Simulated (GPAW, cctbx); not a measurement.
# WSi2: deformation density and structure factors from DFT

Aim: compute the bonding part of the density of WSi2, find which reflections carry it, and see how it biases an ordinary refinement.

**Measured cell.** a = 3.21395 Å, c = 7.83128 Å, by powder X-ray diffraction (“Giant magnetoresistance, Fermi surface topology, Shoenberg effect and vanishing quantum oscillations in type-II Dirac semimetal candidates MoSi$_2$ and WSi$_2$”, 2022, arxiv:2202.05362).

The start was typed in with rough parameters and relaxed. All numbers below are calculated, apart from the measured values cited.

## 1. Relax the structure

The density hangs on the geometry, so cell and atoms are relaxed first, with the symmetry held. The cutoff is set higher than for the density because stress converges slowly with plane waves.

Settings: GPAW 26.7.0, PBE, 570 eV, 8×8×8 k-points, Fermi–Dirac width 0.1 eV, BFGS to 0.03 eV/Å.

```text
cell
1.0
     3.230000000    0.000000000    0.000000000
     0.000000000    3.230000000    0.000000000
    -1.615000000   -1.615000000    3.935000000
W Si
1 2
Direct
0.000000000 0.000000000 0.000000000
0.335000000 0.335000000 0.670000000
0.665000000 0.665000000 0.330000000
```

```console
$ OMP_NUM_THREADS=1 mpirun -n 4 gpaw python run.py > gpaw.log
```

```text
BFGS:    0      -23.381030        0.063761
BFGS:    1      -23.381216        0.043322
BFGS:    2      -23.381391        0.002101
cell  3.2324 3.2324 4.5533  110.79 110.79 90.00
volume 41.146 A^3, largest force 0.000 eV/A, largest stress 0.02 GPa
```

After 2 steps the volume has changed by +0.2 % and the energy by 0.000 eV; the largest stress left is 0.02 GPa. It took 25 s on 4 cores of Arm Neoverse V2 (shared host), peak memory 0.91 GiB.

Relaxed structure: I4/mmm (no. 139), a = 3.2324 Å, b = 3.2324 Å, c = 7.8761 Å, α = 90.00°, β = 90.00°, γ = 90.00°.

```
atom  mult.  x  y       z
  W1      2  0  0       0
 Si1      4  0  0  0.3346
```

The relaxed a is +0.6 % from the measured value and c +0.6 %; the calculation has no thermal expansion or zero-point motion.

## 2. The all-electron density

X-rays see the whole electron density, so the PAW density is rebuilt with its core regions. Subtracting spherical free atoms from the same code cancels the cores and leaves the deformation density Δρ, the part due to bonding.

Settings: PBE, 450 eV, 8×8×8 k-points, Fermi–Dirac width 0.1 eV; primitive cell of 3 atoms.

```console
$ OMP_NUM_THREADS=1 mpirun -n 4 gpaw python run.py > gpaw.log
```

```text
|iter:   1|       0s |  -23.422419 | +0.28 |       |
|iter:   2|       0s |  -23.418558 | -2.22 | -1.19 |
|iter:   3|       1s |  -23.366480 | -2.13 | -1.22 |
...
|iter:   6|       3s |  -23.371423c| -4.03 | -2.43 |
|iter:   7|       3s |  -23.371422c| -6.12 | -3.41 |
|iter:   8|       4s |  -23.371421c| -7.74c| -4.08c|
```

```text
gpts.py:43: UserWarning: Initial realspace grid (16,16,24) inconsistent with symmetries.
gpts.py:43: UserWarning: Initial realspace grid (16,16,24) inconsistent with symmetries.
gpts.py:43: UserWarning: Initial realspace grid (16,16,24) inconsistent with symmetries.
gpts.py:43: UserWarning: Initial realspace grid (16,16,24) inconsistent with symmetries.
gpts.py:70: UserWarning: Using symmetrized grid: (24,24,24).
gpts.py:70: UserWarning: Using symmetrized grid: (24,24,24).
gpts.py:70: UserWarning: Using symmetrized grid: (24,24,24).
gpts.py:70: UserWarning: Using symmetrized grid: (24,24,24).
grid (48, 48, 48)  electrons 102.000  moved by bonding 0.630 e
deformation density beyond 0.5 A of the nuclei: max 0.074, min -0.182 e/A^3
atom        x       y       z   Voronoi charge  moment
W 1    0.0000  0.0000  0.0000      0.043       0.00
Si2    0.3346  0.3346  0.6693     -0.022       0.00
Si3    0.6654  0.6654  0.3307     -0.022       0.00
mean inner potential of superposed free atoms 27.765 V
total magnetic moment 0.000 muB
```

Deformation density in a plane through the shortest contact of the Si atom at the origin, in 0.01 e/Å³ (clipped at ±99); x from -1.6 to 4.2 Å, y from 2.4 down to -2.4 Å:

```text
  .   .  -3   5   5  -5 -10   .   . -10  -5   5   5  -3   .   .
  .   .  -4   4   5  -3  -3   .   .  -3  -3   5   4  -4   .   .
 -1  -5  -3   3   5   3   3   4   4   2   3   5   3  -3  -5  -2
  5   2   2   3   4   6   5   1   1   5   6   4   3   2   2   5
  4   5   3  -2  -3   2   4   3   3   4   2  -3  -2   3   5   5
  0   6   3  -5   .  -5  -4   0   0  -4  -5   .  -5   3   6   0
 -3   6   4   .   .   .  -8  -2  -2  -8   .   .   .   4   6  -3
  0   6   3  -5   .  -5  -4   0   0  -4  -5   .  -5   3   6   0
  5   5   3  -2  -3   2   4   3   3   4   2  -3  -2   3   5   4
  5   2   2   3   4   6   5   1   1   5   6   4   3   2   2   5
 -2  -5  -3   3   5   3   2   4   4   3   3   5   3  -3  -5  -1
  .   .  -4   4   5  -3  -3   .   .  -3  -3   5   4  -4   .   .
  .   .  -3   5   5  -5 -10   .   . -10  -5   5   5  -3   .   .
```

Atoms in or within 0.15 Å of the plane: W (1.3, 2.3), W (1.3, -2.3), Si (0.0, 0.0), Si (3.9, 2.3), Si (3.9, -2.3), Si (-1.3, 2.3), Si (-1.3, -2.3), Si (2.6, 0.0) Å. Dots mark points within about 0.45 Å of a nucleus; large values next to them are atomic features.

Si gains most (-0.02 e) and W loses most (+0.04 e), which isn't the order of electronegativity: valence and coordination count too, and Voronoi cells cut space at the midplane whatever the atoms' sizes. Such charges fall far short of formal ones, since overlapping free atoms already put density on their neighbours. Along the shortest contact from the Si atom at the map's origin, Si–Si at 2.60 Å, Δρ is -0.01 e/Å³ at the midpoint: little piles up between the atoms. At the midpoints of other shortest contacts it is +0.06 (W–Si, 2.63 Å) and +0.01 (W–W, 3.23 Å) e/Å³. Point values carry grid noise of about 0.01 e/Å³. The run needed 8 iterations, 8.7 s.

## 3. Structure factors

The Fourier components of Δρ, added to those of the free atoms, give the static X-ray structure factors; the Mott–Bethe relation turns them into the Fourier components V of the potential that fast electrons feel.

```text
static structure factors of the conventional cell: F in electrons, V (Mott-Bethe) in volts
   h  k  l      d  |F| table  |F| free   |F| DFT   change   |V| free  |V| DFT  change %
   0  0  2  3.9381   113.618   113.508   113.631    0.123     6.293    6.187     -1.7
   1  0  1  2.9904   108.739   108.611   108.606   -0.004     5.476    5.478      0.0
   1  1  0  2.2857   159.679   159.553   159.351   -0.201    12.933   12.992      0.5
   1  0  3  2.0379   154.294   154.087   153.459   -0.628    11.541   11.687      1.3
   1  1  2  1.9768   100.418   100.176    99.988   -0.188     4.488    4.529      0.9
   0  0  4  1.9690    98.823    98.580    98.079   -0.502     4.287    4.396      2.5
   2  0  0  1.6162   142.402   142.133   141.644   -0.489     9.001    9.072      0.8
   2  0  2  1.4952    91.337    91.169    91.141   -0.029     3.689    3.692      0.1
   1  1  4  1.4918    89.931    89.767    89.964    0.196     3.553    3.529     -0.7
   2  1  1  1.4218    88.801    88.671    88.829    0.158     3.483    3.465     -0.5
   1  0  5  1.4160    89.957    89.827    89.979    0.151     3.593    3.576     -0.5
   0  0  6  1.3127   130.231   130.045   129.894   -0.150     7.091    7.106      0.2
   2  1  3  1.2663   128.009   127.842   128.033    0.190     6.800    6.783     -0.3
   2  0  4  1.2493    83.149    83.111    83.222    0.112     3.071    3.061     -0.3
```

The largest X-ray change is -0.63 e on 103, 0.4 % of |F|. For electrons V goes as (Z − F)/g², so a change of F counts against Z − F, which is small at low angle and wherever the atoms' terms cancel: |V| of 004 moves by +2.5 % (4.29 to 4.40 V) against -0.5 % in |F|. The last three rows still change by up to 0.19 e; the table stops while the angles are still low. The tabulated Hartree–Fock atoms differ from the free DFT atoms by up to 0.27 e, so the choice of reference atom matters too.

## 4. The functional ladder

The same geometry is run with other functionals, to see whether the bonding signal is larger than the spread between approximations. Free atoms are LDA for LDA and PBE otherwise; meta-GGAs and hybrids keep PBE cores. Any other changed setting is in the row's label.

| run | ΔF 103 (e) | ΔF 004 (e) | ΔF 200 (e) | q(Si) (e) | moved (e) | time |
| --- | --- | --- | --- | --- | --- | --- |
| PBE | -0.628 | -0.502 | -0.489 | -0.022 | 0.630 | 8.7 s |
| LDA | -0.613 | -0.501 | -0.500 | -0.016 | 0.613 | 8.3 s |
| RPBE | -0.649 | -0.489 | -0.488 | -0.022 | 0.649 | 8.7 s |
| r2SCAN | -0.677 | -0.475 | -0.532 | -0.015 | 0.686 | 24 s |
| PBE 300 eV | -0.630 | -0.503 | -0.489 | -0.024 | 0.616 | 5.4 s |
| PBE 650 eV | -0.629 | -0.501 | -0.489 | -0.021 | 0.623 | 13 s |
| PBE 3×3×3 | -0.617 | -0.614 | -0.490 | -0.020 | 0.623 | 4.2 s |
| PBE 150 eV (unsound) | -0.662 | -0.536 | -0.500 | -0.022 | 0.633 | 3.6 s |

At the base's settings ΔF(103) spans -0.677 to -0.613 e, a spread of 10 % of the PBE value; over the three listed reflections the spread is at most 10 %, so sign and size hold across the functionals. The run marked unsound (cutoff far too low) misses ΔF(103) by 0.034 e. Times are from shared hosts.

## 5. Refining ordinary atoms against data with bonding

Routine crystallography fits spherical atoms. To see the bias, intensities are simulated from tabulated atoms plus the DFT change ΔF, so that bonding alone can misfit (1896 reflections of the full sphere, merged to the counts below, to 0.45 Å, 1.5 % proportional noise plus counting noise, assumed isotropic U as listed, Δρ smeared by the mean U) and refined with cctbx over different ranges.

| range | data | R1 | GooF | U W1 (true 0.0041) | U Si1 (true 0.0075) | largest shift (Å) | Δρ max, min (e/Å³) |
| --- | --- | --- | --- | --- | --- | --- | --- |
| all data | 171 | 0.0027 | 0.99 | 0.0041 | 0.0075 | 0.0001 | 0.39, -0.40 |
| low resolution, d > 0.84 | 35 | 0.0029 | 0.99 | 0.0040 | 0.0073 | 0.0009 | 0.20, -0.26 |
| high order, d < 0.75 | 127 | 0.0027 | 0.99 | 0.0041 | 0.0075 | 0.0004 | 0.22, -0.32 |
| occupancies free, d > 0.7 | 56 | 0.0027 | 1.02 | 0.0040 | 0.0073 | 0.0000 | 0.41, -0.28 |

With all data GooF is 0.99, so at this noise the bonding hardly shows; the top residual peak, near noise level, lies 1.55 Å from Si and 1.55 Å from Si, between them. No U is off by more than 3 s.u. at low resolution. With W1 held at 1 and the scale free, the other occupancies refine to Si1 0.998(0.006), within three s.u. of full.

## 6. Answer

Bonding moves 0.63 e in the primitive cell of WSi2 and changes the structure factors of the conventional cell in the table above by at most 0.63 e (103, 0.4 %), and among reflections above 2 % of the strongest by up to 0.5 % (004). The shortest bond, Si–Si, has Δρ = -0.01 e/Å³ at its midpoint. At the base's settings ΔF(103) spans -0.677 to -0.613 e, a spread of 10 % of the PBE value; over the three listed reflections the spread is at most 10 %, so sign and size hold across the functionals. With all data GooF is 0.99, so at this noise the bonding hardly shows. Limits: static density, frozen cores, no spin–orbit coupling.

[Outputs are excerpts: Python notices, other lines and further rows are left out; steps that failed or that the build refused (PBEsol, TPSS) are not shown.]

[Logs are printed without paths, hosts, clocks, repeated set-up lines and the standing remarks that a program may print on its own settings, such as how far it seeks lower states.]
